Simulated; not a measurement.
# NaNbO3 (Lueshite): G0W0 under other settings

Aim: change settings of a G0W0 run on NaNbO3 (Lueshite) and see what moves.

Calculated with an electronic-structure code; G0W0 on LDA, plane waves, PAW.

## Step 1: Starting point

It takes space group R3c (No. 161, trigonal). The conventional cell has a = 5.486 Å, b = 5.486 Å, c = 13.730 Å, α = 90.00°, β = 90.00°, γ = 120.00°. Nearest to Na lie 6 O at 2.42 to 2.50 Å. Nearest to Nb lie 6 O at 1.89 to 2.10 Å. O has 2 Nb at 1.89 to 2.10 Å and 2 Na at 2.42 to 2.50 Å nearest. Farther neighbours and most contacts between anions are not listed.

Geometry: measured cell, ions relaxed with LDA. The runs that relaxed it are not among those shown. The default PAW set here is soft_2. Its files were made with PBE.

## Step 2: The base run: 4×4×4 mesh, 654 empty bands, screening to 180 eV, plasmon pole

Now the one-shot GW correction: screening in the RPA, then the self-energy of the levels asked for.

The input, input.yaml:

```yaml
crystal:
  lattice:
    - [2.7428292764, 1.5835732211, 4.576709489]
    - [-2.7428292764, 1.5835732211, 4.576709489]
    - [0.0, -3.1671464421, 4.576709489]
  atoms:
    - { symbol: Na, position: [0.0019519153, 0.0019519153, 0.0019519153] }
    - { symbol: Na, position: [0.5019519153, 0.5019519153, 0.5019519153] }
    - { symbol: Nb, position: [0.7394924672, 0.7394924672, 0.7394924672] }
    - { symbol: Nb, position: [0.2394924672, 0.2394924672, 0.2394924672] }
    - { symbol: O, position: [0.9705623908, 0.4124732411, 0.5405199856] }
    - { symbol: O, position: [0.4124732411, 0.5405199856, 0.9705623908] }
    - { symbol: O, position: [0.5405199856, 0.9705623908, 0.4124732411] }
    - { symbol: O, position: [0.9124732411, 0.4705623908, 0.0405199856] }
    - { symbol: O, position: [0.0405199856, 0.9124732411, 0.4705623908] }
    - { symbol: O, position: [0.4705623908, 0.0405199856, 0.9124732411] }
kpoints:
  mp_grid: { grid: [4, 4, 4] }
hamiltonian:
  xc: lda
scf:
  occupations: { method: fixed }
gw:
  n_empty_bands: 654
  ecut_chi: 180.0
  qp_bands: [v3, c3]
  qp_kpoints: band_edges
  screening: { model: godby_needs }
```

On the command line:

```
> dft run input.yaml --threads 3 --pin off --max-ram 92160MiB --backend cuda --events-out ev --progress --plain --runs-dir out --devices 1 --max-vram 13GiB  # rebuilt from the run's record
```

Numbers of over 12 decimals in the logs are rounded to 6 here.

Output:

```text
GPUs: using 1 of 1 available (devices: 1).
Engine: dft, x86_64-unknown-linux-gnu
Pseudopotentials: kind: paw
Pseudopotential: Na, paw, valence charge 9, recommended cutoff 420 eV (normal), Na.paw
Pseudopotential: Nb, paw, valence charge 13, recommended cutoff 420 eV (normal), Nb.paw
Pseudopotential: O, paw, valence charge 6, recommended cutoff 420 eV (normal), O.paw
Functional definition: SPW92
  exchange = slater_x
  correlation = pw_c
device memory: the entry about to start is reckoned to put 2.7 GiB on a device that reports 40.2 GiB free (of which the cap on the GPU budget leaves the run 13.0 GiB)
GPU FFT provider: cuFFT
GPU libraries: cuBLAS 13.8.2, cuFFT 12.4.0, cuSOLVER 12.3.4
Crystal: 10 atoms, lattice volume = 119.273 Å³
Basis set: ecut = 420 eV, 2331 PW (Γ)
Bands: 50, of which v1, the nominal top of the filled ones, is band 40 counted from 1 (39 counted from 0)
Symmetry: 6 space group operations
Space group: R3c (ITA 161), of the structure as read, at distance tolerance 4.9e-5 Å
k-points: 13 of 64 (time reversal used)
Non-local potential: Na, projectors of the file, l = 0: 3, l = 1: 2, l = 2: 1
Non-local potential: Nb, projectors of the file, l = 0: 3, l = 1: 2, l = 2: 2, l = 3: 1
Non-local potential: O, projectors of the file, l = 0: 2, l = 1: 2, l = 2: 1
PAW form: soft (Blöchl's): semilocal exchange-correlation on the pseudo side does not see the compensation charge
PAW frozen core: Na, regenerated for the run's functional, and the local potential with it (the file was generated under x = pbe(κ = 0.804, μ = 0.219515), c = pbe(β = 0.066725))
PAW frozen core: Nb, regenerated for the run's functional, and the local potential with it (the file was generated under x = pbe(κ = 0.804, μ = 0.219515), c = pbe(β = 0.066725))
PAW frozen core: O, regenerated for the run's functional, and the local potential with it (the file was generated under x = pbe(κ = 0.804, μ = 0.219515), c = pbe(β = 0.066725))
PAW one-centre angular grid: Na, 110 points (default); XC on 64 Gauss nodes
PAW one-centre angular grid: Nb, 590 points (default); XC on 64 Gauss nodes
PAW one-centre angular grid: O, 110 points (default); XC on 64 Gauss nodes
Initial density: superposition of atomic densities (neutral atoms: chi_scale 0, normalization atom), corrected by the library's trained network
Initial wavefunctions: pseudopotential atomic-orbital guess
GPU buffer pool allocated for 64000 grid points (all kernels)
GPU transforms: local potential and band sums: pruned to the plane-wave sphere, on 40×40×40
Functional: x = slater, c = lda
SCF iter   1: F=—  HF=-15160.663915 eV  |F-HF|=—  |Δ(HF+E_count)|=         —  Δρ=1.90e-2  dr2=3.89e-1  ethr=1.77e-3  ⟨swp⟩=5.0  Hψ=2265  notcnv=0  defer=98
[...]
NSCF: frozen V_eff on 1 k-points
SCF converged after 7 iterations
Free energy (F): -15160.569184 eV
Harris-Foulkes:  -15160.569184 eV  (|F-HF|=1.04e-8)
Internal energy: -15160.569184 eV  (E = F + TS)
E sigma→0 (E₀):  -15160.569184 eV
Fermi energy:    6.995906 eV
--- Per-component energies (eV) ---
  E_band       = -740.094834
  E_kinetic    = 2077.016731
  E_local      = -6151.738955  (includes V_loc(G=0)·N_el)
  E_nonlocal   = 769.912664
  E_hartree    = 2084.367206
  E_xc         = -861.199857
  E_vxc        = -1085.185627  (∫ρ·V_xc dr)
  E_paw        = -7298.695305  (= ΣΔE_a)
  E_vpaw       = -518.839034  (= ΣTr[D̂ρ^β])
  E_aug_tail   = 0.014830  (compensation charges beyond the density's cutoff)
  E_ewald      = -5781.961197
  E_core_change = 1.714698  (= ΣΔE_core)
  E_smearing   = -0.000000  (= −TS)
  E_closure    = -0.000000  (closes the sum)
  Σ components = -15160.569184   (vs F -15160.569184, Δ=0.00e0)
--- Band table (eV; the first three rows and the last of 13) ---
  k-point 0: bands = [... 36 lower, 6.1984, 6.8897, 6.9958, 6.9958, 9.7189, 9.7189, 10.0764, 12.3634, ... 6 higher]
  k-point 1: bands = [... 36 lower, 6.2442, 6.7565, 6.8516, 6.8815, 10.0265, 10.2005, 10.4102, 11.9649, ... 6 higher]
  k-point 2: bands = [... 36 lower, 6.4624, 6.4624, 6.5718, 6.5718, 10.8468, 10.8468, 11.3444, 11.3444, ... 6 higher]
  k-point 12: bands = [... 36 lower, 6.3502, 6.3502, 6.5219, 6.5219, 11.1451, 11.1451, 11.4269, 11.4269, ... 6 higher]
--- G₀W₀: ω_p = 30.4111 eV, 64 q-points, 654 empty bands' worth ---
  eigenvalues of the whole cell's RPA ε∞ on this k-mesh (on a slab, of 1 + 4πα/V) = 5.0287, 5.3040, 5.3040; static W/v taken at q = 0 is 0.191864
  GN-PPA: 11656500/27344425 pairs with Re ω̃² < 0 across q-mesh
  bands read: the sum over 694 bands ends inside a degenerate multiplet in 2 slots, whose members it reads at an even weight; the widest, k=0: bands 694 to 695 (counted from 1) at 1/2 each
  gw.qp_kpoints: band_edges: 13 of 13 stored k-points solved, in 1 pass; an edge of the gap read off the rows below is read off those points alone
    ik  band        ε_KS         Σx   Σc(E_QP)       V_xc       Z   E_QP_lin       E_QP  E_QP is
     0    38      6.8897   -25.7720     4.5180   -20.8400  0.7670     6.4747     6.4757  root
     0    39      6.9958   -25.7105     4.4716   -20.8410  0.7653     6.5968     6.5978  root
     0    40      6.9958   -25.7105     4.4716   -20.8410  0.7653     6.5968     6.5978  root
     0    41      9.7189   -13.5241    -4.6824   -19.3919  0.8069    10.9108    10.9042  root
     0    42      9.7189   -13.5241    -4.6824   -19.3919  0.8069    10.9108    10.9042  root
     0    43     10.0764   -13.9302    -4.6253   -19.7493  0.8029    11.2770    11.2702  root
     1    38      6.7565   -25.6063     4.4817   -20.7016  0.7667     6.3324     6.3335  root
     1    39      6.8516   -25.6032     4.4822   -20.7051  0.7655     6.4347     6.4357  root
[...]
12    40      6.5219   -25.4658     4.5563   -20.4484  0.7665     6.0595     6.0608  root
    12    41     11.1451   -13.3957    -5.2696   -19.9445  0.7991    12.4327    12.4243  root
    12    42     11.1451   -13.3957    -5.2696   -19.9445  0.7991    12.4327    12.4243  root
    12    43     11.4269   -14.3813    -5.2171   -20.9322  0.7934    12.7704    12.7607  root
```

The job ended after 2 min (1 × NVIDIA H100 80GB HBM3 (shared by 6 runs) with 3 threads of AMD EPYC 7R13 (Zen 3), shared host; peak memory 5 GiB).

Numbers from this step:

```
bands summed                                 : 694
plasmon-pole fit frequency                   : 30.41 eV
RPA ε∞ on this mesh (eigenvalues)            : 5.029, 5.304, 5.304
plane waves in the screening matrix          : 647
q-points in the mesh                         : 64
G0W0 gap on the mesh                         : 4.306 eV
k of the valence top                         : 0, 0, 0
k of the conduction bottom                   : 0, 0, 0
starting gap on the mesh                     : 2.723 eV
Z at the valence top                         : 0.7653
Z at the conduction bottom                   : 0.8069
least direct G0W0 gap on the computed points : 4.306 eV
```

The gap on the mesh goes from 2.72 eV to 4.31 eV, a correction of +1.58 eV. Between the two edge states, bare exchange in place of the xc potential would open the gap by 10.74 eV, and correlation takes back 9.15 eV.

## Step 3: Variant: plasmon pole at a typed frequency

input.yaml, as its differences from that of step 2:

```diff
@@ -23,4 +23,4 @@
 gw:
-  n_empty_bands: 654
-  ecut_chi: 180.0
+  n_empty_bands: 270
+  ecut_chi: 100
   qp_bands: [v3, c3]
@@ -28 +28,2 @@
   screening: { model: godby_needs }
+  plasmon_pole_fit_frequency: 25
```

Output:

```text
GPUs: using 1 of 1 available (devices: 1).
[...]
GPU FFT provider: cuFFT
GPU libraries: cuBLAS 13.8.2, cuFFT 12.4.0, cuSOLVER 12.3.4
Crystal: 10 atoms, lattice volume = 119.273 Å³
Basis set: ecut = 420 eV, 2331 PW (Γ)
Bands: 50, of which v1, the nominal top of the filled ones, is band 40 counted from 1 (39 counted from 0)
[... 1 set-up line as in the run before ...]
[...]
k-points: 13 of 64 (time reversal used)
[...]
GPU buffer pool allocated for 64000 grid points (all kernels)
[...]
SCF iter   1: F=—  HF=-15160.663915 eV  |F-HF|=—  |Δ(HF+E_count)|=         —  Δρ=1.90e-2  dr2=3.89e-1  ethr=1.77e-3  ⟨swp⟩=5.0  Hψ=2265  notcnv=0  defer=98
[...]
SCF iter   7: F=-15160.569184 eV  HF=-15160.569184 eV  |F-HF|=1.04e-8  |Δ(HF+E_count)|=   3.72e-7  Δρ=5.41e-6  dr2=4.31e-8  ethr=1.25e-10  ⟨swp⟩=8.1  Hψ=2650  notcnv=0
SCF 1 converged in 7 iterations: F = -15160.569184 eV  dr2 = 4.31e-8
[...]
NSCF: frozen V_eff on 13 k-points
[...]
G₀W₀ screening: q 1/13
[... further progress lines ...]
[...]
SCF converged after 7 iterations
Free energy (F): -15160.569184 eV
[...]
Internal energy: -15160.569184 eV  (E = F + TS)
E sigma→0 (E₀):  -15160.569184 eV
Fermi energy:    6.995906 eV
[...]
--- Band table (eV; the first three rows and the last of 13) ---
  k-point 0: bands = [... 36 lower, 6.1984, 6.8897, 6.9958, 6.9958, 9.7189, 9.7189, 10.0764, 12.3634, ... 6 higher]
  k-point 1: bands = [... 36 lower, 6.2442, 6.7565, 6.8516, 6.8815, 10.0265, 10.2005, 10.4102, 11.9649, ... 6 higher]
  k-point 2: bands = [... 36 lower, 6.4624, 6.4624, 6.5718, 6.5718, 10.8468, 10.8468, 11.3444, 11.3444, ... 6 higher]
  k-point 12: bands = [... 36 lower, 6.3502, 6.3502, 6.5219, 6.5219, 11.1451, 11.1451, 11.4269, 11.4269, ... 6 higher]
--- G₀W₀: ω_p = 25.0000 eV, 64 q-points, 270 empty bands' worth ---
[...]
GN-PPA: 1536148/4698781 pairs with Re ω̃² < 0 across q-mesh
[...]
0    38      6.8897   -25.7720     4.7582   -20.8400  0.7654     6.7157     6.7159  root
     0    39      6.9958   -25.7105     4.7137   -20.8410  0.7639     6.8397     6.8399  root
     0    40      6.9958   -25.7105     4.7137   -20.8410  0.7639     6.8397     6.8399  root
     0    41      9.7189   -13.5241    -4.4730   -19.3919  0.8037    11.1241    11.1137  root
     0    42      9.7189   -13.5241    -4.4730   -19.3919  0.8037    11.1241    11.1137  root
     0    43     10.0764   -13.9302    -4.4116   -19.7493  0.7996    11.4947    11.4839  root
     1    38      6.7565   -25.6063     4.7206   -20.7016  0.7650     6.5723     6.5726  root
     1    39      6.8516   -25.6032     4.7207   -20.7051  0.7641     6.6740     6.6743  root
[...]
12    40      6.5219   -25.4658     4.7906   -20.4484  0.7645     6.2948     6.2951  root
    12    41     11.1451   -13.3957    -5.0621   -19.9445  0.7951    12.6460    12.6318  root
    12    42     11.1451   -13.3957    -5.0621   -19.9445  0.7951    12.6460    12.6318  root
    12    43     11.4269   -14.3813    -4.9905   -20.9322  0.7893    13.0033    12.9874  root
```

The job ended after 39 s (1 × NVIDIA H100 80GB HBM3 (shared by 6 runs) with 3 threads; peak memory 2 GiB).

The G0W0 gap on the mesh is 4.274 eV.

Against the base:

```tsv
setting	base	variant
empty bands	654	270
screening cutoff (eV)	180.0	100
plasmon pole fit frequency	-	25
```

```tsv
quantity	variant	base
starting gap on the mesh	2.723	2.723
G0W0 gap on the mesh	4.274	4.306
least direct G0W0 gap on the computed points	4.274	4.306
Z at the valence top	0.764	0.765
Z at the conduction bottom	0.804	0.807
```

## Step 4: Outcome

* base: 4.31 eV, 2 min
* plasmon pole at a typed frequency: 4.27 eV, 39 s

What this shows: Plasmon pole at a typed frequency: the gap moves by −0.03 eV and the time by a factor of 0.32. The variant differs from the base in empty bands, screening cutoff and plasmon pole fit frequency together, so the change can't be laid to one of them. All runs here use a coarse mesh and modest cutoffs; they test settings and are not final values. The many-body steps are scalar-relativistic: spin-orbit coupling is not in them.

[Paths, hosts, dates, memory and timing lines, banners, echoed tables and standing remarks are left out of the program output.]

[Logs are printed without paths, hosts, clocks, repeated set-up lines and the standing remarks that a program may print on its own settings, such as how far it seeks lower states.]

[Runs of the session that timed out or met a known fault of the program may be left out.]

[Cells called generated may have been cut or substituted from an entry of the Crystallography Open Database or the Materials Project.]

[Hosts, paths, dates, database ids (printed as entryN), source tags and the programs' standing remarks are cut or masked in the printed files.]
